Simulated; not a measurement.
# Angle-resolved view of the (100) face of wurtzite ZnO (8-atom slab)

Aim: the bands that angle-resolved photoemission would see on the (100) face of wurtzite ZnO (8-atom slab), and the vacuum level.

What experiments report for this system:
- Band energy, valence band maximum against Fermi level, pristine surface: -3.18 eV (laser photoelectron spectroscopy; hydrothermal n-type single crystal, sputtered and annealed in UHV; Referenced to the Fermi level, so depends on doping and surface band bending; not an intrinsic ideal-crystal quantity). “Local Aspects of Hydrogen-Induced Metallization of the ZnO(10\mathbf\overline10) Surface”, 2015, arxiv:1502.04869.
- Work function, clean annealed (10-10) surface: 4.4 eV (photoemission; single crystal, Ar sputtered and annealed in ultrahigh vacuum; 100 K; n-doped sample with donor-type surface defects; work function depends on surface preparation and band bending; value stated in passing in a figure caption). “Ultrafast generation and decay of a surface metal”, 2021, pmc:7881126.

Calculated with an electronic-structure code; DFT, PBEsol, plane-wave PAW, scalar-relativistic; PAW set soft_1.

**1. The structure**

The cell holds 8 atoms: 4 Zn and 4 O. Cell: a = 3.249 Å, b = 5.206 Å, c = 17.752 Å, α = 90.0°, β = 90.0°, γ = 90.0°. It derives from ZnO. How the cell was made: stoichiometric; both faces alike; atoms in the cell: 8. Regions: L1, 2 atoms (1 Zn and 1 O); L2, 2 atoms (1 Zn and 1 O); L3, 2 atoms (1 O and 1 Zn); rest, 2 atoms (1 Zn and 1 O). Vacuum lies along c.

**2. Relaxation**

Levels and vacuum steps follow bond lengths, so the atoms are relaxed first.

Input file input.yaml:

```yaml
crystal:
  lattice:
    - [3.249308, 0.0, 0.0]
    - [0.0, 5.205709, 0.0]
    - [0.0, 0.0, 17.751977697]
  atoms:
    - { symbol: Zn, position: [0.75, 0.0, 0.605677738] }
    - { symbol: O, position: [0.75, 0.62099, 0.605677738] }
    - { symbol: Zn, position: [0.25, 0.5, 0.552838869] }
    - { symbol: O, position: [0.25, 0.12099, 0.552838869] }
    - { symbol: O, position: [0.25, 0.62099, 0.447161131] }
    - { symbol: Zn, position: [0.25, 0.0, 0.447161131] }
    - { symbol: Zn, position: [0.75, 0.5, 0.394322262] }
    - { symbol: O, position: [0.75, 0.12099, 0.394322262] }
kpoints:
  mp_grid: { grid: [6, 4, 1] }
scf:
  occupations: { method: fermi_dirac, width: 0.02 }
  n_extra_bands: 8
hamiltonian:
  xc: pbesol
  pseudopotentials: { kind: paw, paw: { folder: soft_1 }, xc_functional: pbe }
output:
  forces: true
  write_potential: true
  volumetric_format: []
relax:
  f_tol: 0.03
  max_steps: 45
```

Run with:

```
dft run input.yaml --threads 4 --pin off --max-ram 11264MiB --backend cpu --events-out ev --progress --plain --runs-dir out
```

Numbers of over 12 decimals in the logs are rounded to 6 here.

The log of the run:

```text
scf.n_extra_bands = 8 over 36 filled bands (N_el = 72.0): the run solves 44 bands
Engine: dft, aarch64-unknown-linux-gnu
Pseudopotentials: kind: paw
Pseudopotential: Zn, paw, valence charge 12, recommended cutoff 420 eV (normal), soft_1/Zn.paw
Pseudopotential: O, paw, valence charge 6, recommended cutoff 420 eV (normal), soft_1/O.paw
Functional definition: PBEsol
  exchange = pbesol_x
  correlation = pbesol_c
Crystal: 8 atoms, lattice volume = 300.274 Å³
Basis set: ecut = 420 eV, 5881 PW (Γ), exchange–correlation on 48×72×240 points (8 copies of the dense FFT grid, shifted against one another)
Bands: 44, of which v1, the nominal top of the filled ones, is band 36 counted from 1 (35 counted from 0)
Symmetry: 4 space group operations
Space group: Pmc21 (ITA 26), of the structure as read, at distance tolerance 6.7e-5 Å
k-points: 12 of 24 (time reversal used)
Non-local potential: Zn, projectors of the file, l = 0: 2, l = 1: 2, l = 2: 3, l = 3: 1
Non-local potential: O, projectors of the file, l = 0: 2, l = 1: 2, l = 2: 1
PAW form: soft (Blöchl's): semilocal exchange-correlation on the pseudo side does not see the compensation charge
PAW frozen core: Zn, regenerated for the run's functional, and the local potential with it (the file was generated under x = pbe(κ = 0.804, μ = 0.219515), c = pbe(β = 0.066725))
PAW frozen core: O, regenerated for the run's functional, and the local potential with it (the file was generated under x = pbe(κ = 0.804, μ = 0.219515), c = pbe(β = 0.066725))
PAW one-centre angular grid: Zn, 590 points (default); XC on 64 Gauss nodes
PAW one-centre angular grid: O, 110 points (default); XC on 64 Gauss nodes
Initial density: superposition of atomic densities (neutral atoms: chi_scale 0, normalization atom)
Initial wavefunctions: pseudopotential atomic-orbital guess
Functional: x = pbesol(κ = 0.804, μ = 0.123457), c = pbesol(β = 0.046)
SCF iter   1: F=—  HF=-15372.867946 eV  |F-HF|=—  |Δ(HF+E_count)|=         —  Δρ=8.34e-2  dr2=2.61e1  ethr=3.10e-3  ⟨swp⟩=10.2  Hψ=2857  notcnv=0
preconditioner: auto → Resta (q_TF=auto, 2.150 Å⁻¹)  ε∞=3.5  [insulator: Δε(μ)=2.074 eV  Ē_g=11.498 eV  σ=0.020 eV  W_gap=1.00  n_scr=44 (ndim 8)  ℏωp=18.2 eV  f_vac=0.615  D(μ)=0.00/eV (n_scr^D=0)  ε∞_Penn≈3.5  vacuum switching on, ρ_ref=9.6e-3 e/Å³]
SCF iter   2: F=—  HF=-15366.434624 eV  |F-HF|=—  |Δ(HF+E_count)|=    6.43e0  Δρ=4.53e-2  dr2=2.70e0  ethr=3.10e-3  ⟨swp⟩=4.0  Hψ=1364  notcnv=0  defer=27
SCF iter   3: F=—  HF=-15365.845081 eV  |F-HF|=—  |Δ(HF+E_count)|=   5.90e-1  Δρ=1.45e-2  dr2=5.72e-1  ethr=3.10e-3  ⟨swp⟩=2.1  Hψ=1106  notcnv=0  defer=27
SCF iter   4: F=—  HF=-15365.785870 eV  |F-HF|=—  |Δ(HF+E_count)|=   5.92e-2  Δρ=1.31e-2  dr2=3.98e-1  ethr=7.95e-4  ⟨swp⟩=3.2  Hψ=1148  notcnv=0  defer=26
SCF iter   5: F=—  HF=-15365.702957 eV  |F-HF|=—  |Δ(HF+E_count)|=   8.29e-2  Δρ=2.18e-3  dr2=1.21e-2  ethr=5.53e-4  ⟨swp⟩=3.2  Hψ=1131  notcnv=0  defer=27
SCF iter   6: F=—  HF=-15365.704849 eV  |F-HF|=—  |Δ(HF+E_count)|=   1.89e-3  Δρ=8.09e-4  dr2=1.86e-3  ethr=1.68e-5  ⟨swp⟩=2.8  Hψ=976  notcnv=0  defer=27
SCF iter   7: F=—  HF=-15365.705460 eV  |F-HF|=—  |Δ(HF+E_count)|=   6.11e-4  Δρ=4.32e-4  dr2=1.20e-3  ethr=2.58e-6  ⟨swp⟩=2.2  Hψ=972  notcnv=0  defer=27
SCF iter   8: F=—  HF=-15365.705275 eV  |F-HF|=—  |Δ(HF+E_count)|=   1.85e-4  Δρ=1.73e-4  dr2=6.64e-5  ethr=1.66e-6  ⟨swp⟩=2.3  Hψ=716  notcnv=0  defer=27
SCF iter   9: F=-15365.705308 eV  HF=-15365.705311 eV  |F-HF|=2.17e-6  |Δ(HF+E_count)|=   3.55e-5  Δρ=4.15e-5  dr2=5.40e-6  ethr=3.12e-8  ⟨swp⟩=11.8  Hψ=5406  notcnv=0
SCF 1 converged in 9 iterations: F = -15365.705308 eV  dr2 = 5.40e-6
  greatest PAW one-centre occupation: 0.989 electrons in one spin orbital (limit 2), on the Zn atom at site 6 (counted from 0), in its partial waves of l = 2
relax step   1: F+E_penalty+E_count = -15365.70530845 eV  Δ(F+E_penalty+E_count) = +0.000e0 eV  max|allowed force component| = 1.376e0 eV/Å  Δτ_max = 0.0000 Å  (9 SCF iters, dr2 threshold 2.25e-5 eV, accepted)
Initial density: handed on by an earlier stage of this run
Initial wavefunctions: those handed on with the density
iter 1 solved again at ethr=8.87e-5 eV; its pass at ethr=3.10e-3 eV (dr2=6.39e-2 eV) is discarded
SCF iter   1: F=—  HF=-15366.193992 eV  |F-HF|=—  |Δ(HF+E_count)|=         —  Δρ=5.39e-3  dr2=6.12e-2  ethr=8.87e-5  ⟨swp⟩=2.0  Hψ=2698  notcnv=0  defer=28
preconditioner: auto → Resta (q_TF=auto, 2.150 Å⁻¹)  ε∞=3.6  [insulator: Δε(μ)=0.889 eV  Ē_g=11.175 eV  σ=0.020 eV  W_gap=1.00  n_scr=44 (ndim 8)  ℏωp=18.2 eV  f_vac=0.645  D(μ)=0.00/eV (n_scr^D=0)  ε∞_Penn≈3.6  vacuum switching on, ρ_ref=9.1e-3 e/Å³]
SCF iter   2: F=—  HF=-15366.186430 eV  |F-HF|=—  |Δ(HF+E_count)|=   7.56e-3  Δρ=2.80e-3  dr2=2.10e-2  ethr=8.51e-5  ⟨swp⟩=3.7  Hψ=985  notcnv=0  defer=28
SCF iter   3: F=—  HF=-15366.185239 eV  |F-HF|=—  |Δ(HF+E_count)|=   1.19e-3  Δρ=1.80e-3  dr2=7.29e-3  ethr=2.92e-5  ⟨swp⟩=2.8  Hψ=1019  notcnv=0  defer=28
SCF iter   4: F=—  HF=-15366.183788 eV  |F-HF|=—  |Δ(HF+E_count)|=   1.45e-3  Δρ=2.84e-4  dr2=3.28e-4  ethr=1.01e-5  ⟨swp⟩=2.0  Hψ=1009  notcnv=0  defer=29
SCF iter   5: F=—  HF=-15366.184014 eV  |F-HF|=—  |Δ(HF+E_count)|=   2.26e-4  Δρ=3.00e-4  dr2=2.51e-4  ethr=4.55e-7  ⟨swp⟩=2.0  Hψ=964  notcnv=0  defer=29
SCF iter   6: F=-15366.183989 eV  HF=-15366.183981 eV  |F-HF|=8.59e-6  |Δ(HF+E_count)|=   3.27e-5  Δρ=6.01e-5  dr2=1.21e-5  ethr=1.39e-7  ⟨swp⟩=10.1  Hψ=5200  notcnv=0
SCF 2 converged in 6 iterations: F = -15366.183989 eV  dr2 = 1.21e-5
  greatest PAW one-centre occupation: 0.989 electrons in one spin orbital (limit 2), on the Zn atom at site 0 (counted from 0), in its partial waves of l = 2
relax step   2: F+E_penalty+E_count = -15366.18398946 eV  Δ(F+E_penalty+E_count) = -4.787e-1 eV  max|allowed force component| = 9.032e-1 eV/Å  Δτ_max = 0.1658 Å  (6 SCF iters, dr2 threshold 1.00e-4 eV, accepted)
SCF iter   1: F=—  HF=-15366.515565 eV  |F-HF|=—  |Δ(HF+E_count)|=         —  Δρ=7.92e-3  dr2=1.22e-1  ethr=1.31e-3  ⟨swp⟩=6.3  Hψ=2158  notcnv=0  defer=5
preconditioner: auto → Resta (q_TF=auto, 2.150 Å⁻¹)  ε∞=3.5  [insulator: Δε(μ)=1.234 eV  Ē_g=11.509 eV  σ=0.020 eV  W_gap=1.00  n_scr=44 (ndim 8)  ℏωp=18.2 eV  f_vac=0.655  D(μ)=0.00/eV (n_scr^D=0)  ε∞_Penn≈3.5  vacuum switching on, ρ_ref=9.6e-3 e/Å³]
SCF iter   2: F=—  HF=-15366.503349 eV  |F-HF|=—  |Δ(HF+E_count)|=   1.22e-2  Δρ=3.66e-3  dr2=3.45e-2  ethr=1.69e-4  ⟨swp⟩=3.2  Hψ=1122  notcnv=0  defer=34
SCF iter   3: F=—  HF=-15366.500379 eV  |F-HF|=—  |Δ(HF+E_count)|=   2.97e-3  Δρ=2.01e-3  dr2=9.80e-3  ethr=4.79e-5  ⟨swp⟩=3.5  Hψ=933  notcnv=0  defer=34
SCF iter   4: F=—  HF=-15366.500084 eV  |F-HF|=—  |Δ(HF+E_count)|=   2.94e-4  Δρ=6.90e-4  dr2=1.20e-3  ethr=1.36e-5  ⟨swp⟩=2.0  Hψ=982  notcnv=0  defer=34
SCF iter   5: F=—  HF=-15366.500070 eV  |F-HF|=—  |Δ(HF+E_count)|=   1.43e-5  Δρ=2.90e-4  dr2=2.79e-4  ethr=1.66e-6  ⟨swp⟩=2.0  Hψ=999  notcnv=0  defer=34
SCF iter   6: F=-15366.500129 eV  HF=-15366.500132 eV  |F-HF|=3.24e-6  |Δ(HF+E_count)|=   6.18e-5  Δρ=9.87e-5  dr2=3.10e-5  ethr=7.08e-8  ⟨swp⟩=10.8  Hψ=5339  notcnv=0
SCF 3 converged in 6 iterations: F = -15366.500129 eV  dr2 = 3.10e-5
  greatest PAW one-centre occupation: 0.988 electrons in one spin orbital (limit 2), on the Zn atom at site 6 (counted from 0), in its partial waves of l = 2
relax step   3: F+E_penalty+E_count = -15366.50012863 eV  Δ(F+E_penalty+E_count) = -3.161e-1 eV  max|allowed force component| = 6.969e-1 eV/Å  Δτ_max = 0.1948 Å  (6 SCF iters, dr2 threshold 5.10e-5 eV, accepted)
SCF iter   1: F=—  HF=-15366.578079 eV  |F-HF|=—  |Δ(HF+E_count)|=         —  Δρ=3.32e-3  dr2=2.21e-2  ethr=4.37e-4  ⟨swp⟩=5.8  Hψ=1869  notcnv=0  defer=28
preconditioner: auto → Resta (q_TF=auto, 2.150 Å⁻¹)  ε∞=3.5  [insulator: Δε(μ)=1.285 eV  Ē_g=11.572 eV  σ=0.020 eV  W_gap=1.00  n_scr=44 (ndim 8)  ℏωp=18.2 eV  f_vac=0.658  D(μ)=0.00/eV (n_scr^D=0)  ε∞_Penn≈3.5  vacuum switching on, ρ_ref=9.7e-3 e/Å³]
SCF iter   2: F=—  HF=-15366.574531 eV  |F-HF|=—  |Δ(HF+E_count)|=   3.55e-3  Δρ=1.74e-3  dr2=6.82e-3  ethr=3.07e-5  ⟨swp⟩=2.3  Hψ=1051  notcnv=0  defer=34
SCF iter   3: F=—  HF=-15366.574472 eV  |F-HF|=—  |Δ(HF+E_count)|=   5.94e-5  Δρ=1.10e-3  dr2=3.09e-3  ethr=9.47e-6  ⟨swp⟩=2.0  Hψ=983  notcnv=0  defer=34
SCF iter   4: F=—  HF=-15366.573904 eV  |F-HF|=—  |Δ(HF+E_count)|=   5.68e-4  Δρ=2.36e-4  dr2=2.20e-4  ethr=4.29e-6  ⟨swp⟩=2.1  Hψ=964  notcnv=0  defer=34
SCF iter   5: F=—  HF=-15366.573953 eV  |F-HF|=—  |Δ(HF+E_count)|=   4.90e-5  Δρ=1.19e-4  dr2=3.91e-5  ethr=1.39e-7  ⟨swp⟩=11.0  Hψ=5398  notcnv=0
SCF iter   6: F=-15366.573955 eV  HF=-15366.573951 eV  |F-HF|=3.43e-6  |Δ(HF+E_count)|=   1.62e-6  Δρ=3.34e-5  dr2=2.98e-6  ethr=5.42e-8  ⟨swp⟩=11.9  Hψ=5474  notcnv=0
SCF 4 converged in 6 iterations: F = -15366.573955 eV  dr2 = 2.98e-6
relax step   4: F+E_penalty+E_count = -15366.57395468 eV  Δ(F+E_penalty+E_count) = -7.383e-2 eV  max|allowed force component| = 2.122e-1 eV/Å  Δτ_max = 0.0941 Å  (6 SCF iters, dr2 threshold 1.00e-4 eV, accepted)
SCF iter   1: F=—  HF=-15366.589938 eV  |F-HF|=—  |Δ(HF+E_count)|=         —  Δρ=2.80e-3  dr2=1.51e-2  ethr=1.68e-4  ⟨swp⟩=5.2  Hψ=2033  notcnv=0  defer=33
preconditioner: auto → Resta (q_TF=auto, 2.150 Å⁻¹)  ε∞=3.5  [insulator: Δε(μ)=1.290 eV  Ē_g=11.573 eV  σ=0.020 eV  W_gap=1.00  n_scr=44 (ndim 8)  ℏωp=18.2 eV  f_vac=0.653  D(μ)=0.00/eV (n_scr^D=0)  ε∞_Penn≈3.5  vacuum switching on, ρ_ref=9.7e-3 e/Å³]
SCF iter   2: F=—  HF=-15366.586930 eV  |F-HF|=—  |Δ(HF+E_count)|=   3.01e-3  Δρ=1.51e-3  dr2=3.94e-3  ethr=2.09e-5  ⟨swp⟩=2.2  Hψ=858  notcnv=0  defer=34
SCF iter   3: F=—  HF=-15366.586802 eV  |F-HF|=—  |Δ(HF+E_count)|=   1.28e-4  Δρ=9.42e-4  dr2=2.53e-3  ethr=5.48e-6  ⟨swp⟩=2.1  Hψ=978  notcnv=0  defer=34
SCF iter   4: F=—  HF=-15366.586375 eV  |F-HF|=—  |Δ(HF+E_count)|=   4.27e-4  Δρ=1.47e-4  dr2=7.02e-5  ethr=3.51e-6  ⟨swp⟩=2.8  Hψ=975  notcnv=0  defer=34
SCF iter   5: F=—  HF=-15366.586391 eV  |F-HF|=—  |Δ(HF+E_count)|=   1.58e-5  Δρ=9.68e-5  dr2=1.72e-5  ethr=9.75e-8  ⟨swp⟩=2.0  Hψ=912  notcnv=0  defer=34
SCF iter   6: F=-15366.586386 eV  HF=-15366.586386 eV  |F-HF|=4.20e-7  |Δ(HF+E_count)|=   4.77e-6  Δρ=2.07e-5  dr2=5.95e-7  ethr=5.80e-9  ⟨swp⟩=9.9  Hψ=4899  notcnv=0
SCF 5 converged in 6 iterations: F = -15366.586386 eV  dr2 = 5.95e-7
relax step   5: F+E_penalty+E_count = -15366.58638636 eV  Δ(F+E_penalty+E_count) = -1.243e-2 eV  max|allowed force component| = 1.482e-1 eV/Å  Δτ_max = 0.0753 Å  (6 SCF iters, dr2 threshold 4.18e-6 eV, accepted)
SCF iter   1: F=—  HF=-15366.599427 eV  |F-HF|=—  |Δ(HF+E_count)|=         —  Δρ=2.21e-3  dr2=1.54e-2  ethr=1.29e-4  ⟨swp⟩=6.0  Hψ=1850  notcnv=0  defer=34
preconditioner: auto → Resta (q_TF=auto, 2.150 Å⁻¹)  ε∞=3.4  [insulator: Δε(μ)=1.327 eV  Ē_g=11.627 eV  σ=0.020 eV  W_gap=1.00  n_scr=44 (ndim 8)  ℏωp=18.2 eV  f_vac=0.656  D(μ)=0.00/eV (n_scr^D=0)  ε∞_Penn≈3.4  vacuum switching on, ρ_ref=9.8e-3 e/Å³]
SCF iter   2: F=—  HF=-15366.595215 eV  |F-HF|=—  |Δ(HF+E_count)|=   4.21e-3  Δρ=1.09e-3  dr2=3.50e-3  ethr=2.14e-5  ⟨swp⟩=2.3  Hψ=959  notcnv=0  defer=34
SCF iter   3: F=—  HF=-15366.594804 eV  |F-HF|=—  |Δ(HF+E_count)|=   4.11e-4  Δρ=7.64e-4  dr2=1.60e-3  ethr=4.86e-6  ⟨swp⟩=2.0  Hψ=961  notcnv=0  defer=34
SCF iter   4: F=—  HF=-15366.594557 eV  |F-HF|=—  |Δ(HF+E_count)|=   2.47e-4  Δρ=1.73e-4  dr2=9.45e-5  ethr=2.22e-6  ⟨swp⟩=2.0  Hψ=935  notcnv=0  defer=34
SCF iter   5: F=—  HF=-15366.594575 eV  |F-HF|=—  |Δ(HF+E_count)|=   1.81e-5  Δρ=1.33e-4  dr2=4.36e-5  ethr=1.31e-7  ⟨swp⟩=2.0  Hψ=936  notcnv=0  defer=34
SCF iter   6: F=-15366.594569 eV  HF=-15366.594568 eV  |F-HF|=1.01e-6  |Δ(HF+E_count)|=   7.88e-6  Δρ=2.10e-5  dr2=1.24e-6  ethr=2.83e-9  ⟨swp⟩=10.6  Hψ=5224  notcnv=0
SCF 6 converged in 6 iterations: F = -15366.594569 eV  dr2 = 1.24e-6
relax step   6: F+E_penalty+E_count = -15366.59456852 eV  Δ(F+E_penalty+E_count) = -8.182e-3 eV  max|allowed force component| = 4.188e-2 eV/Å  Δτ_max = 0.0465 Å  (6 SCF iters, dr2 threshold 2.04e-6 eV, accepted)
SCF iter   1: F=—  HF=-15366.595935 eV  |F-HF|=—  |Δ(HF+E_count)|=         —  Δρ=8.72e-4  dr2=1.92e-3  ethr=2.12e-5  ⟨swp⟩=4.2  Hψ=1385  notcnv=0  defer=34
preconditioner: auto → Resta (q_TF=auto, 2.150 Å⁻¹)  ε∞=3.5  [insulator: Δε(μ)=1.310 eV  Ē_g=11.614 eV  σ=0.020 eV  W_gap=1.00  n_scr=44 (ndim 8)  ℏωp=18.2 eV  f_vac=0.656  D(μ)=0.00/eV (n_scr^D=0)  ε∞_Penn≈3.5  vacuum switching on, ρ_ref=9.8e-3 e/Å³]
SCF iter   2: F=—  HF=-15366.595383 eV  |F-HF|=—  |Δ(HF+E_count)|=   5.53e-4  Δρ=4.26e-4  dr2=5.15e-4  ethr=2.66e-6  ⟨swp⟩=2.2  Hψ=822  notcnv=0  defer=34
SCF iter   3: F=—  HF=-15366.595269 eV  |F-HF|=—  |Δ(HF+E_count)|=   1.14e-4  Δρ=3.13e-4  dr2=2.51e-4  ethr=7.16e-7  ⟨swp⟩=2.0  Hψ=902  notcnv=0  defer=34
SCF iter   4: F=—  HF=-15366.595218 eV  |F-HF|=—  |Δ(HF+E_count)|=   5.12e-5  Δρ=6.01e-5  dr2=9.76e-6  ethr=3.49e-7  ⟨swp⟩=2.0  Hψ=901  notcnv=0  defer=34
SCF iter   5: F=—  HF=-15366.595251 eV  |F-HF|=—  |Δ(HF+E_count)|=   3.26e-5  Δρ=2.73e-5  dr2=1.83e-6  ethr=1.36e-8  ⟨swp⟩=2.0  Hψ=925  notcnv=0  defer=34
SCF iter   6: F=—  HF=-15366.595252 eV  |F-HF|=—  |Δ(HF+E_count)|=   7.80e-7  Δρ=6.80e-6  dr2=1.37e-7  ethr=2.55e-9  ⟨swp⟩=2.3  Hψ=891  notcnv=0  defer=34
SCF iter   7: F=-15366.595252 eV  HF=-15366.595252 eV  |F-HF|=5.10e-8  |Δ(HF+E_count)|=   2.00e-7  Δρ=4.88e-6  dr2=4.70e-8  ethr=1.39e-10  ⟨swp⟩=10.1  Hψ=4047  notcnv=0
SCF 7 converged in 7 iterations: F = -15366.595252 eV  dr2 = 4.70e-8
relax step   7: F+E_penalty+E_count = -15366.59525165 eV  Δ(F+E_penalty+E_count) = -6.831e-4 eV  max|allowed force component| = 8.493e-3 eV/Å  Δτ_max = 0.0117 Å  (7 SCF iters, accepted)
NSCF: frozen V_eff on 12 k-points
the band table was solved once a step of the walk had ended and its energy, with any forces and stress, was formed, with the checks that follow a solve (3335 applications of the Hamiltonian). They found nothing against the state; the energy, forces and stress were not computed again (output.eigenvalues in the input reference)
WARN: The output density's exchange-correlation potential varies sharply where the density is thin. Do not read a vacuum level from v_tot or v_xc, or from such a field of the output density. On a cell that repeats whose density bears no net charge and no dipole along the vacuum's axis use v_es (v_loc + v_h of the components); under efield.dipole_correction with no amplitude use v_es + v_field, which holds any externa [...]
SCF converged after 7 iterations
Free energy (F): -15366.595252 eV
Harris-Foulkes:  -15366.595252 eV  (|F-HF|=5.10e-8)
Internal energy: -15366.595252 eV  (E = F + TS)
E sigma→0 (E₀):  -15366.595252 eV
Fermi energy:    -1.049716 eV
--- Per-component energies (eV) ---
  E_band       = -530.922297
  E_kinetic    = 1260.066637
  E_local      = -52076.287823  (includes V_loc(G=0)·N_el)
  E_nonlocal   = 3511.354478
  E_hartree    = 24599.220473
  E_xc         = -590.381944
  E_vxc        = -563.696325  (∫ρ·V_xc dr)
  E_paw        = -8073.965141  (= ΣΔE_a)
  E_vpaw       = -1860.835548  (= ΣTr[D̂ρ^β])
  E_aug_tail   = 0.002096  (compensation charges beyond the density's cutoff)
  E_ewald      = 16000.065397
  E_core_change = 3.330575  (= ΣΔE_core)
  E_smearing   = -0.000000  (= −TS)
  E_closure    = 0.000000  (closes the sum)
  Σ components = -15366.595252   (vs F -15366.595252, Δ=0.00e0)
--- Forces (eV/Å), atoms counted from 1 ---
  atom   1  Zn    -0.00000000    -0.00747326     0.00648289
  atom   2  O      0.00000000    -0.00180566    -0.00397208
  atom   3  Zn     0.00000000     0.00077690     0.00549531
  atom   4  O      0.00000000     0.00848941    -0.00459597
  atom   5  O      0.00000000     0.00848941     0.00459597
  atom   6  Zn     0.00000000     0.00077690    -0.00549531
  atom   7  Zn    -0.00000000    -0.00747326    -0.00648289
  atom   8  O      0.00000000    -0.00180566     0.00397208
  max |Σ_I F_I| component: 2.52e-5 eV/Å
--- Band table (eV; the first three rows and the last of 12) ---
  k-point 0: bands = [... 32 lower, -2.2995, -2.0138, -1.9503, -1.7061, -0.3933, 1.3679, 3.3863, 4.0399, ... 4 higher]
  k-point 1: bands = [... 32 lower, -2.3117, -2.2290, -2.1017, -1.9097, 0.4014, 1.7175, 3.4244, 3.4357, ... 4 higher]
  k-point 2: bands = [... 32 lower, -2.3484, -2.3484, -2.3004, -2.3004, 1.7598, 1.7598, 3.0631, 3.0631, ... 4 higher]
  k-point 11: bands = [... 32 lower, -3.3677, -3.3677, -2.8839, -2.8839, 3.6748, 3.6748, 4.3868, 4.3868, ... 4 higher]
--- Relaxed structure (7 steps of the walk, 7 accepted, 0 SCFs on fresh bases) ---
  F+E_penalty+E_count = -15366.59525165 eV   max|allowed force component| = 8.493e-3 eV/Å
  atoms:
    - { symbol: Zn, position: [0.75, -0.026354, 0.577974] }
    - { symbol: O, position: [0.75, 0.631425, 0.606357] }
    - { symbol: Zn, position: [0.25, 0.502920, 0.567336] }
    - { symbol: O, position: [0.25, 0.133989, 0.548653] }
    - { symbol: O, position: [0.25, 0.633989, 0.451347] }
    - { symbol: Zn, position: [0.25, 0.00291985, 0.432664] }
    - { symbol: Zn, position: [0.75, 0.473646, 0.422026] }
    - { symbol: O, position: [0.75, 0.131425, 0.393643] }
```

Wall time 41 s (4 threads of Arm Neoverse N1, shared host); peak memory 0.63 GiB.

The steps of the relaxation:

| step | energy less that of the first step (eV) | largest force component (eV/Å) |
| --- | --- | --- |
| 1 | 0.0000 | 1.3759 |
| 2 | -0.4787 | 0.9032 |
| 3 | -0.7948 | 0.6969 |
| 4 | -0.8686 | 0.2122 |
| 5 | -0.8811 | 0.1482 |
| 6 | -0.8893 | 0.0419 |
| 7 | -0.8899 | 0.0085 |

Forces are held to the 4 operations that the run works with; a distortion that breaks them can't arise in this run.

The atoms that moved most (Å):

| atom | dx | dy | dz | length |
| --- | --- | --- | --- | --- |
| Zn1 | 0.000 | -0.137 | -0.492 | 0.511 |
| Zn7 | 0.000 | -0.137 | 0.492 | 0.511 |
| Zn3 | 0.000 | 0.015 | 0.257 | 0.258 |
| Zn6 | 0.000 | 0.015 | -0.257 | 0.258 |
| O4 | 0.000 | 0.068 | -0.074 | 0.100 |
| O5 | 0.000 | 0.068 | 0.074 | 0.100 |
| O8 | 0.000 | 0.054 | -0.012 | 0.056 |
| O2 | 0.000 | 0.054 | 0.012 | 0.056 |

A gap read on the k-mesh alone can miss the band edges.

This step gave:

```yaml
free_energy: -15366.5953 eV
fermi_energy: -1.050 eV
symmetry_operations: 4
gap_on_the_k_mesh: 1.313 eV
ionisation_potential_upper_face: 5.864 eV
upper_vacuum_level_less_the_lowest_empty_level_kohn_sham_affinity: 4.551 eV
ionisation_potential_lower_face: 5.864 eV
```

The relaxation ends 111 meV an atom lower, with a largest force component of 0.0085 eV/Å.

[end of part 1 of 3]

[Logs are printed without paths, hosts, clocks, repeated set-up lines and the standing remarks that a program may print on its own settings, such as how far it seeks lower states.]

[Hosts, paths, dates, database ids (printed as entryN), source tags and the programs' standing remarks are cut or masked in the printed files.]

[Maps of the electrostatic potential energy from the program leave out the sawtooth potential of an applied field or a dipole correction, so their vacuum need not be flat; work functions include it.]
